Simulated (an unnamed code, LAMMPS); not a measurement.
# Timing tests on amorphous Si0.5Ge0.5 (400 atoms)

Aim: time one geometry of amorphous Si0.5Ge0.5 (400 atoms) on more and more threads.

Calculated with the unnamed code; Kohn-Sham DFT, PBE, PAW (set soft_2), plane waves.

## Step 1: Set-up

The cell holds 400 atoms: 200 Si and 200 Ge. Cell: a = 20.543 Å, b = 20.543 Å, c = 20.543 Å, α = 90.0°, β = 90.0°, γ = 90.0°. 400 atoms (200 Si, 200 Ge) placed at random at 3.86 g/cm³, melted at 3500 K for 10 ps at fixed volume with the Tersoff potential (Tersoff, Phys. Rev. B 39, 5566 (1989)). Quenched from 2700 K to 500 K at 50 K/ps and fixed volume, held 5 ps, then minimised at fixed cell.

Limits known from the start: The quench rate of 50 K/ps is many orders above laboratory rates, so the cell is likely richer in defects and strain than a real sample. The network of bonds at the start is that of the classical potential that made the cell, and needn't be the one that DFT or experiment would give. Sampling is at Γ alone, for a cell whose shortest periodic width is 21 Å.

## Step 2: How the cell was made

A classical potential makes the cell.

This step: classical MD, Tersoff potential (Tersoff, Phys. Rev. B 39, 5566 (1989)) (LAMMPS 22 Jul 2025 - Update 4).

Contents of in.lmp:

```
# melt-quench of Si200Ge200
units metal
atom_style atomic
boundary p p p
region box block 0 20.5433 0 20.5433 0 20.5433
create_box 2 box
mass 1 28.0850   # Si
mass 2 72.6300   # Ge
create_atoms 1 random 200 251266 NULL overlap 2.01 maxtry 2000
create_atoms 2 random 200 251273 NULL overlap 2.01 maxtry 2000
pair_style tersoff
pair_coeff * * SiCGe.tersoff Si(D) Ge
neigh_modify delay 0 every 1 check yes
thermo_style custom step time temp pe press density
thermo_modify norm yes
timestep 0.001
thermo 100
min_style cg
minimize 1e-4 1e-4 200 2000
reset_timestep 0
velocity all create 3500 251267 mom yes dist gaussian
fix lim all nve/limit 0.05
fix lan all langevin 3500 3500 0.1 251268 zero yes
thermo 500
run 1000 post no
unfix lim
unfix lan
thermo 1666
fix md all nvt temp 3500 3500 0.1
run 10000 post no
unfix md
thermo 1000
fix md all nvt temp 3500 2700 0.1
run 3000 post no
# [... 13 lines left out ...]
thermo 2500
fix md all nvt temp 500 500 0.1
run 5000 post no
unfix md
thermo 100
min_style cg
minimize 0 1e-3 2000 20000
write_dump all custom glass.dump id type xs ys zs modify sort id
```

Started as:

```
lmp -in in.lmp -log none -nocite
```

Numbers of over 12 decimals in the logs are rounded to 6 here.

The program printed:

```text
LAMMPS (22 Jul 2025 - Update 4)
Created orthogonal box = (0 0 0) to (20.5433 20.5433 20.5433)
Created 200 atoms
Created 200 atoms
   Step          Time           Temp          PotEng         Press         Density
         0   0              0             -1.931817       110394.31      3.8580032
        82   0.082          0             -3.3852413      5968.1545      3.8580032
Minimization stats:
  Stopping criterion = energy tolerance
  Energy initial, next-to-last, final =
      -1.9318169755007   -3.3849180000758   -3.3852413185138
  Force two-norm initial, final = 165.35733 5.333973
[... 51 lines left out ...]
   Step          Time           Temp          PotEng         Press         Density
[... 17 lines left out ...]
     69700   69.7           503.22038     -3.9063755     -8490.2559      3.8580032
     69800   69.8           503.22038     -3.9063755     -8490.2559      3.8580032
     69900   69.9           503.22038     -3.9063755     -8490.2559      3.8580032
     70000   70             503.22038     -3.9063755     -8490.2559      3.8580032
Minimization stats:
  Stopping criterion = max iterations
  Energy initial, next-to-last, final =
     -3.84103504647535  -3.90637554285481  -3.90637554285481
  Force two-norm initial, final = 26.977192 1.2621303
  Iterations, force evaluations = 2000 13804
```

## Step 3: Plane waves, all threads

The series starts on the most threads, and fewer follow.

Contents of input.yaml:

```yaml
crystal:
  lattice:
    - [20.5433, 0.0, 0.0]
    - [0.0, 20.5433, 0.0]
    - [0.0, 0.0, 20.5433]
  atoms:
    - { symbol: Si, position: [0.14017, 0.71563, 0.25208] }
    - { symbol: Si, position: [0.17044, 0.07098, 0.80203] }
    - { symbol: Si, position: [0.95246, 0.45547, 0.81242] }
    - { symbol: Si, position: [0.28118, 0.62024, 0.71621] }
    - { symbol: Si, position: [0.96419, 0.64502, 0.78442] }
    - { symbol: Si, position: [0.83679, 0.524, 0.46961] }
    - { symbol: Si, position: [0.3615, 0.3943, 0.76387] }
    - { symbol: Si, position: [0.86112, 0.52778, 0.67162] }
    - { symbol: Si, position: [0.56448, 0.99538, 0.34122] }
    - { symbol: Si, position: [0.79643, 0.88324, 0.72184] }
    - { symbol: Si, position: [0.22305, 0.08316, 0.20102] }
    - { symbol: Si, position: [0.7478, 0.38472, 0.67713] }
    - { symbol: Si, position: [0.17653, 0.42517, 0.91599] }
    - { symbol: Si, position: [0.86665, 0.006, 0.88194] }
    - { symbol: Si, position: [0.92813, 0.32361, 0.28576] }
    - { symbol: Si, position: [0.56219, 0.24014, 0.39929] }
    - { symbol: Si, position: [0.66694, 0.9891, 0.51819] }
    - { symbol: Si, position: [0.67322, 0.25379, 0.23735] }
    - { symbol: Si, position: [0.10902, 0.20048, 0.66686] }
    - { symbol: Si, position: [0.44764, 0.9539, 0.33622] }
    - { symbol: Si, position: [0.2437, 0.41681, 0.7505] }
    - { symbol: Si, position: [0.24607, 0.26536, 0.37071] }
    - { symbol: Si, position: [0.91572, 0.17648, 0.36372] }
    - { symbol: Si, position: [0.68602, 0.40576, 0.40988] }
    - { symbol: Si, position: [0.94855, 0.86232, 0.37247] }
    - { symbol: Si, position: [0.35006, 0.16873, 0.52071] }
    - { symbol: Si, position: [0.51915, 0.60314, 0.3993] }
    - { symbol: Si, position: [0.44895, 0.90994, 0.84465] }
    - { symbol: Si, position: [0.97626, 0.47189, 0.17571] }
    - { symbol: Si, position: [0.42788, 0.98199, 0.45398] }
    - { symbol: Si, position: [0.79393, 0.90801, 0.60727] }
    - { symbol: Si, position: [0.46547, 0.53866, 0.1314] }
    [... 362 atom lines left out ...]
    - { symbol: Ge, position: [0.06219, 0.87109, 0.18108] }
    - { symbol: Ge, position: [0.29035, 0.57449, 0.52078] }
    - { symbol: Ge, position: [0.24561, 0.23913, 0.7542] }
    - { symbol: Ge, position: [0.62918, 0.96809, 0.00935] }
    - { symbol: Ge, position: [0.39592, 0.24827, 0.60146] }
    - { symbol: Ge, position: [0.26558, 0.04743, 0.98445] }
kpoints:
  mp_grid: { grid: [1, 1, 1] }
hamiltonian:
  xc: pbe
scf:
  occupations: { method: gaussian, width: 0.05 }
output:
  forces: true
```

Started as:

```
dft run input.yaml --threads 56 --pin off --max-ram 81920MiB --backend cpu --events-out ev --progress --plain --runs-dir out
```

The program printed:

```text
Engine: dft, aarch64-unknown-linux-gnu
Pseudopotentials: kind: paw
Pseudopotential: Si, paw, valence charge 4, recommended cutoff 420 eV (normal), Si.paw
Pseudopotential: Ge, paw, valence charge 14, recommended cutoff 420 eV (normal), Ge.paw
[... 5 lines on functional and potentials left out ...]
Crystal: 400 atoms, lattice volume = 8669.831 Å³
Basis set: ecut = 420 eV, 169437 PW (Γ), exchange–correlation on 288×288×288 points (8 copies of the dense FFT grid, shifted against one another)
Bands: 2200, of which v1, the nominal top of the filled ones, is band 1800 counted from 1 (1799 counted from 0)
Symmetry: 1 space group operations
Space group: P1 (ITA 1), of the structure as read, at distance tolerance 2.1e-4 Å
k-points: 1
[... 5 lines on functional and potentials left out ...]
Initial density: superposition of atomic densities (neutral atoms: chi_scale 0, normalization atom), corrected by the library's trained network
Initial wavefunctions: pseudopotential atomic-orbital guess
Functional: x = pbe(κ = 0.804, μ = 0.219515), c = pbe(β = 0.066725)
SCF iter   1: F=—  HF=-986039.924640 eV  |F-HF|=—  |Δ(HF+E_count)|=         —  Δρ=2.81e-3  dr2=2.78e0  ethr=1.77e-3  ⟨swp⟩=5.0  Hψ=7855  notcnv=0  defer=246
preconditioner: auto → LDOS  [metal: Δε(μ)=0.019 eV  Ē_g=7.611 eV  σ=0.050 eV  W_gap=0.21  n_scr=1934 (ndim 8)  ℏωp=16.0 eV  f_vac=0.028  D(μ)=122.25/eV (n_scr^D=618)  β→1.0]
SCF iter   2: F=—  HF=-986039.695074 eV  |F-HF|=—  |Δ(HF+E_count)|=   2.30e-1  Δρ=1.55e-3  dr2=7.43e-1  ethr=7.74e-5  ⟨swp⟩=2.0  Hψ=3045  notcnv=0  defer=368
SCF iter   3: F=—  HF=-986039.557695 eV  |F-HF|=—  |Δ(HF+E_count)|=   1.37e-1  Δρ=4.86e-4  dr2=1.04e-1  ethr=2.06e-5  ⟨swp⟩=2.0  Hψ=3566  notcnv=0  defer=368
SCF iter   4: F=—  HF=-986039.542678 eV  |F-HF|=—  |Δ(HF+E_count)|=   1.50e-2  Δρ=1.62e-4  dr2=9.57e-3  ethr=2.89e-6  ⟨swp⟩=2.0  Hψ=2766  notcnv=0  defer=368
SCF iter   5: F=—  HF=-986039.541725 eV  |F-HF|=—  |Δ(HF+E_count)|=   9.53e-4  Δρ=6.73e-5  dr2=1.60e-3  ethr=2.66e-7  ⟨swp⟩=2.0  Hψ=2659  notcnv=0  defer=368
SCF iter   6: F=—  HF=-986039.541620 eV  |F-HF|=—  |Δ(HF+E_count)|=   1.04e-4  Δρ=2.87e-5  dr2=2.43e-4  ethr=4.44e-8  ⟨swp⟩=2.0  Hψ=3529  notcnv=0  defer=368
SCF iter   7: F=—  HF=-986039.545248 eV  |F-HF|=—  |Δ(HF+E_count)|=   3.63e-3  Δρ=1.21e-5  dr2=3.92e-5  ethr=6.74e-9  ⟨swp⟩=2.0  Hψ=3902  notcnv=0  defer=368
SCF iter   8: F=—  HF=-986039.545149 eV  |F-HF|=—  |Δ(HF+E_count)|=   9.86e-5  Δρ=5.29e-6  dr2=7.10e-6  ethr=1.09e-9  ⟨swp⟩=2.0  Hψ=3538  notcnv=0  defer=368
SCF iter   9: F=—  HF=-986039.545149 eV  |F-HF|=—  |Δ(HF+E_count)|=   3.56e-7  Δρ=2.18e-6  dr2=1.15e-6  ethr=1.97e-10  ⟨swp⟩=2.0  Hψ=3534  notcnv=0  defer=368
SCF iter  10: F=—  HF=-986039.545149 eV  |F-HF|=—  |Δ(HF+E_count)|=   4.80e-8  Δρ=9.13e-7  dr2=2.17e-7  ethr=3.19e-11  ⟨swp⟩=2.0  Hψ=2659  notcnv=0  defer=368
SCF iter  11: F=-986039.545149 eV  HF=-986039.545149 eV  |F-HF|=3.13e-8  |Δ(HF+E_count)|=   1.69e-8  Δρ=4.45e-7  dr2=4.48e-8  ethr=2.78e-12  ⟨swp⟩=3.0  Hψ=5103  notcnv=0
SCF 1 converged in 11 iterations: F = -986039.545149 eV  dr2 = 4.48e-8
  greatest PAW one-centre occupation: 0.998 electrons in one spin orbital (limit 2), on the Ge atom at site 210 (counted from 0), in its partial waves of l = 2
SCF converged after 11 iterations
Free energy (F): -986039.545149 eV
Harris-Foulkes:  -986039.545149 eV  (|F-HF|=3.13e-8)
Internal energy: -986039.387179 eV  (E = F + TS)
E sigma→0 (E₀):  -986039.466164 eV
Entropy (-TS):   -0.157970 eV (-0.395 meV/atom)
Fermi energy:    7.268186 eV
--- Per-component energies (eV) ---
  E_band       = -31158.030378
  E_kinetic    = 30150.324237
  E_local      = -603417.143459  (includes V_loc(G=0)·N_el)
  E_nonlocal   = 88715.930713
  E_hartree    = 269153.780710
  E_xc         = -26085.953961
  E_vxc        = -22175.522819  (∫ρ·V_xc dr)
  E_paw        = -506318.936351  (= ΣΔE_a)
  E_vpaw       = -62739.270542  (= ΣTr[D̂ρ^β])
  E_aug_tail   = 0.062881  (compensation charges beyond the density's cutoff)
  E_ewald      = -238237.451948
  E_smearing   = -0.157970  (= −TS)
  E_closure    = 0.000000  (closes the sum)
  Σ components = -986039.545149   (vs F -986039.545149, Δ=0.00e0)
--- Forces (eV/Å), atoms counted from 1 ---
  atom   1  Si     0.15539311    -0.04055096     0.17345853
  atom   2  Si    -0.11053130     0.15705418    -0.14089316
  atom   3  Si    -0.43403397     0.10392133     0.15615594
  atom   4  Si    -0.04448731     0.08960637    -0.11508801
  atom   5  Si    -0.20891403    -0.35347044    -0.27244376
  atom   6  Si    -0.17194566    -0.30712771     0.27356179
  atom   7  Si     0.28872518    -0.18355062     0.25462998
  atom   8  Si    -0.11851851     0.04916949    -0.33780643
  atom   9  Si    -0.08425426     0.24131304    -0.21812450
  atom  10  Si     0.16033757    -0.29203290    -0.31809191
  atom  11  Si    -0.25524494     0.25805732     0.40429539
  atom  12  Si    -0.01306045    -0.01477762    -0.00306190
  atom  13  Si    -0.21988295     0.26201506     0.21834456
  atom  14  Si    -0.09798707     0.23677647    -0.21095652
[...]
atom 399  Ge    -0.17587533     0.00288546     0.08335037
  atom 400  Ge    -0.07232548    -0.23075232     0.09064829
  max |Σ_I F_I| component: 7.42e-5 eV/Å
```

Elapsed: 3.1 min, on 56 threads of Arm Neoverse N1, host not shared; peak memory 32 GiB.

The column dr2 measures how far the density is from self-consistency, as an energy; F and HF (Harris–Foulkes) agree once it is small.

The run gave:

```yaml
free_energy: -986039.5451 eV
free_energy_per_atom: -2465.0989 eV/atom
scf_cycles: 11
r_m_s_force_component: 0.2532 eV/Å
longest_force: 1.271 eV/Å
fermi_energy: 7.268 eV
```

The r.m.s. force component of 0.25 eV/Å sets the scale for the differences below.

## Step 4: Plane waves, 32 threads

The same input is run on another number of threads.

input.yaml is that of step 3.

Started as:

```
dft run input.yaml --threads 32 --pin off --max-ram 81920MiB --backend cpu --events-out ev --progress --plain --runs-dir out
```

The program printed:

```text
[...]
Crystal: 400 atoms, lattice volume = 8669.831 Å³
Basis set: ecut = 420 eV, 169437 PW (Γ), exchange–correlation on 288×288×288 points (8 copies of the dense FFT grid, shifted against one another)
Bands: 2200, of which v1, the nominal top of the filled ones, is band 1800 counted from 1 (1799 counted from 0)
Symmetry: 1 space group operations
[...]
k-points: 1
[...]
SCF iter   1: F=—  HF=-986039.924640 eV  |F-HF|=—  |Δ(HF+E_count)|=         —  Δρ=2.81e-3  dr2=2.78e0  ethr=1.77e-3  ⟨swp⟩=5.0  Hψ=7855  notcnv=0  defer=246
[...]
SCF iter  10: F=—  HF=-986039.545149 eV  |F-HF|=—  |Δ(HF+E_count)|=   4.76e-8  Δρ=9.13e-7  dr2=2.17e-7  ethr=3.19e-11  ⟨swp⟩=2.0  Hψ=2659  notcnv=0  defer=368
SCF iter  11: F=-986039.545149 eV  HF=-986039.545149 eV  |F-HF|=3.05e-8  |Δ(HF+E_count)|=   1.75e-8  Δρ=4.45e-7  dr2=4.49e-8  ethr=2.78e-12  ⟨swp⟩=3.0  Hψ=5103  notcnv=0
SCF 1 converged in 11 iterations: F = -986039.545149 eV  dr2 = 4.49e-8
[...]
SCF converged after 11 iterations
Free energy (F): -986039.545149 eV
[...]
Internal energy: -986039.387179 eV  (E = F + TS)
E sigma→0 (E₀):  -986039.466164 eV
Entropy (-TS):   -0.157970 eV (-0.395 meV/atom)
Fermi energy:    7.268186 eV
[...]
Σ components = -986039.545149   (vs F -986039.545149, Δ=0.00e0)
--- Forces (eV/Å), atoms counted from 1 ---
  atom   1  Si     0.15539310    -0.04055096     0.17345853
  atom   2  Si    -0.11053130     0.15705417    -0.14089316
  atom   3  Si    -0.43403396     0.10392133     0.15615593
  atom   4  Si    -0.04448733     0.08960635    -0.11508804
[...]
atom 400  Ge    -0.07232547    -0.23075233     0.09064824
  max |Σ_I F_I| component: 7.40e-5 eV/Å
```

Elapsed: 4.8 min, on 32 threads; peak memory 31 GiB; 2.5 h of CPU time.

On 32 threads the run takes 1.55 times as long as on 56, with the same forces.

## Step 5: Plane waves, 16 threads

The same input is run on another number of threads.

input.yaml is that of step 4.

Started as:

```
dft run input.yaml --threads 16 --pin off --max-ram 81920MiB --backend cpu --events-out ev --progress --plain --runs-dir out
```

The program printed:

```text
[...]
Crystal: 400 atoms, lattice volume = 8669.831 Å³
Basis set: ecut = 420 eV, 169437 PW (Γ), exchange–correlation on 288×288×288 points (8 copies of the dense FFT grid, shifted against one another)
Bands: 2200, of which v1, the nominal top of the filled ones, is band 1800 counted from 1 (1799 counted from 0)
Symmetry: 1 space group operations
[...]
k-points: 1
[...]
SCF iter   1: F=—  HF=-986039.924640 eV  |F-HF|=—  |Δ(HF+E_count)|=         —  Δρ=2.81e-3  dr2=2.78e0  ethr=1.77e-3  ⟨swp⟩=5.0  Hψ=7855  notcnv=0  defer=246
[...]
SCF iter  10: F=—  HF=-986039.545149 eV  |F-HF|=—  |Δ(HF+E_count)|=   4.75e-8  Δρ=9.13e-7  dr2=2.18e-7  ethr=3.19e-11  ⟨swp⟩=2.0  Hψ=2659  notcnv=0  defer=368
SCF iter  11: F=-986039.545149 eV  HF=-986039.545149 eV  |F-HF|=3.10e-8  |Δ(HF+E_count)|=   1.75e-8  Δρ=4.45e-7  dr2=4.49e-8  ethr=2.78e-12  ⟨swp⟩=3.0  Hψ=5103  notcnv=0
SCF 1 converged in 11 iterations: F = -986039.545149 eV  dr2 = 4.49e-8
[...]
SCF converged after 11 iterations
Free energy (F): -986039.545149 eV
[...]
Internal energy: -986039.387179 eV  (E = F + TS)
E sigma→0 (E₀):  -986039.466164 eV
Entropy (-TS):   -0.157970 eV (-0.395 meV/atom)
Fermi energy:    7.268186 eV
[...]
Σ components = -986039.545149   (vs F -986039.545149, Δ=0.00e0)
--- Forces (eV/Å), atoms counted from 1 ---
  atom   1  Si     0.15539311    -0.04055094     0.17345855
  atom   2  Si    -0.11053129     0.15705417    -0.14089317
  atom   3  Si    -0.43403398     0.10392132     0.15615595
  atom   4  Si    -0.04448733     0.08960638    -0.11508801
[...]
atom 400  Ge    -0.07232549    -0.23075229     0.09064824
  max |Σ_I F_I| component: 7.39e-5 eV/Å
```

It took 9 min on 16 threads; peak memory 30 GiB.

On 16 threads the run takes 2.90 times as long as on 56, with the same forces.

(Part 1 of 2 ends here.)

[Logs are printed without paths, hosts, clocks, repeated set-up lines and the standing remarks that a program may print on its own settings, such as how far it seeks lower states.]

[Hosts, paths, dates, database ids (printed as entryN), source tags and the programs' standing remarks are cut or masked in the printed files.]
